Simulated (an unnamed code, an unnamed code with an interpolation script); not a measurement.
Planning a run of the unnamed code on ZnCl2 (I-42d). The input:

```yaml
crystal:
  lattice:
    - [-2.699, 2.699, 5.165]
    - [2.699, -2.699, 5.165]
    - [2.699, 2.699, -5.165]
  atoms:
    - { symbol: Zn, position: [0.0, 0.0, 0.0] }
    - { symbol: Zn, position: [0.75, 0.25, 0.5] }
    - { symbol: Cl, position: [0.375, 0.375, 0.5] }
    - { symbol: Cl, position: [0.625, 0.125, 0.0] }
    - { symbol: Cl, position: [0.875, 0.875, 0.5] }
    - { symbol: Cl, position: [0.125, 0.625, 0.0] }
kpoints:
  mp_grid: { grid: [4, 4, 4] }
hamiltonian:
  xc: lda
  pseudopotentials: { kind: paw, paw: { folder: soft_1 }, xc_functional: pbe }
scf:
  occupations: { method: fixed }
gw:
  n_empty_bands: 627
  ecut_chi: 150.0
  qp_bands: [v12, c1]
  screening: { model: godby_needs }
```

The database entry behind the starting cell has ideal inner coordinates that were not refined, so it need not match the best structure at ambient conditions.

```sh
dft run input.yaml --threads 2 --pin off --max-ram 92160MiB --backend cuda --events-out ev --progress --plain --runs-dir out --devices 1 --max-vram 13GiB
```

Question: How long will it take on 1 × NVIDIA H100 80GB HBM3 (shared by 6 runs) with 2 threads of AMD EPYC 7R13 (Zen 3), shared host, and how much memory?

It took 4.2 min; on shared hardware allow 2.1 min to 8.3 min. Peak host memory was 5.6 GiB. The sizes that set the cost: 2945 plane waves a state, 13 irreducible k points, 653 bands summed, 623 plane waves in the screening and 9 SCF cycles.

The screening grows as filled bands × empty bands × pairs of k points, times the square of the screening basis for the matrix.

[Paths, hosts, dates, memory and timing lines, banners, echoed tables and standing remarks are left out of the program output.]

[Logs are printed without paths, hosts, clocks, repeated set-up lines and the standing remarks that a program may print on its own settings, such as how far it seeks lower states.]

[Runs of the session that timed out or met a known fault of the program may be left out.]

[Hosts, paths, dates, database ids (printed as entryN), source tags and the programs' standing remarks are cut or masked in the printed files.]
